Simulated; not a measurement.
# AlRh (Pm-3m): vibrational entropy S against temperature, fitted and tested on a withheld row

System: AlRh (Pm-3m), 1 Al and 1 Rh in the cell. Cell as run: a = 2.972, b = 2.972, c = 2.972 Å, angles 90.0, 90.0, 90.0°, 2 atoms. From the study “AlRh (Pm-3m): phonons and vibrational spectra”.

Method: DFT PBEsol, scalar-relativistic, plane waves, PAW. Settings shared by all rows: cutoff 420 eV, 12×12×12 k-mesh, 4×4×4 q-mesh, Methfessel-Paxton occupations, smearing width 0.15 eV. These are harmonic frequencies at zero temperature: anharmonic shifts, linewidths and thermal expansion are left out.

Harmonic thermodynamic functions per atom, from the density of states. Interpolated from a 4×4×4 q mesh.

Computed values, one withheld:

```csv
temperature (K),vibrational entropy S (J/mol-atom/K)
0,0.00
50,1.05
100,5.77
200,16.55
300,?
400,31.60
500,36.88
600,41.26
700,45.01
800,48.28
900,51.17
1000,53.77
```

**Question.** What vibrational entropy S should the row at temperature = 300 K hold? Fit a suitable law to the other rows.

**Law.** At high temperature the harmonic entropy is S = 3R [ln(T/θ₀) + 1] + b/T², with kθ₀ the geometric mean of ħω, so S − 3R ln T is a straight line in 1/T² (3R = 24.943 J/(mol K), T in K). Only rows from 300 K up are used. In symbols, S − 3R ln T = c0 + c1 (10⁴/T²), with vibrational entropy S in J/mol-atom/K.

**Fit.** Least squares on 7 rows: the means are 0.026951 for 10⁴/T² and -118.31 for S − 3R ln T; the sums about the means are Sxx = 0.00210642 and Sxy = 0.0276045. So c1 = Sxy/Sxx = 13.1049 and c0 = -118.31 − c1 × 0.026951 = -118.664.

```csv
temperature (K),10⁴/T²,S − 3R ln T,computed,fit,computed − fit
400,0.0625,-117.8475,31.60,31.603,-0.003
500,0.04,-118.1335,36.88,36.874,0.006
600,0.027778,-118.3012,41.26,41.261,-0.001
700,0.020408,-118.3962,45.01,45.010,0.000
800,0.015625,-118.4569,48.28,48.278,0.002
900,0.012346,-118.5049,51.17,51.173,-0.003
1000,0.01,-118.5329,53.77,53.770,0.000
```

The intercept is 3R (1 − ln θ₀), so θ₀ = exp(1 − c0/3R) = 317 K, or 220 cm⁻¹.

**Prediction.** At temperature = 300 K, 10⁴/T² = 0.11111, the fit gives S − 3R ln T = -117.2079, so the law predicts 25.064 J/mol-atom/K. The computed value is 25.04 J/mol-atom/K, 0.024 below the prediction (0.1 % of it). The row lies beyond the fitted rows, so this is an extrapolation.

So the prediction fails: the law follows the fitted rows but not this one.

Run time: 1.8 min on 4 threads of Arm Neoverse V2, shared host (DFPT phonons, PBEsol, AlRh, 2 atoms, k-mesh 12×12×12, cutoff 420 eV, q-mesh 4×4×4).

[Logs are printed without paths, hosts, clocks, repeated set-up lines and the standing remarks that a program may print on its own settings, such as how far it seeks lower states.]

[Hosts, paths, dates, database ids (printed as entryN), source tags and the programs' standing remarks are cut or masked in the printed files.]
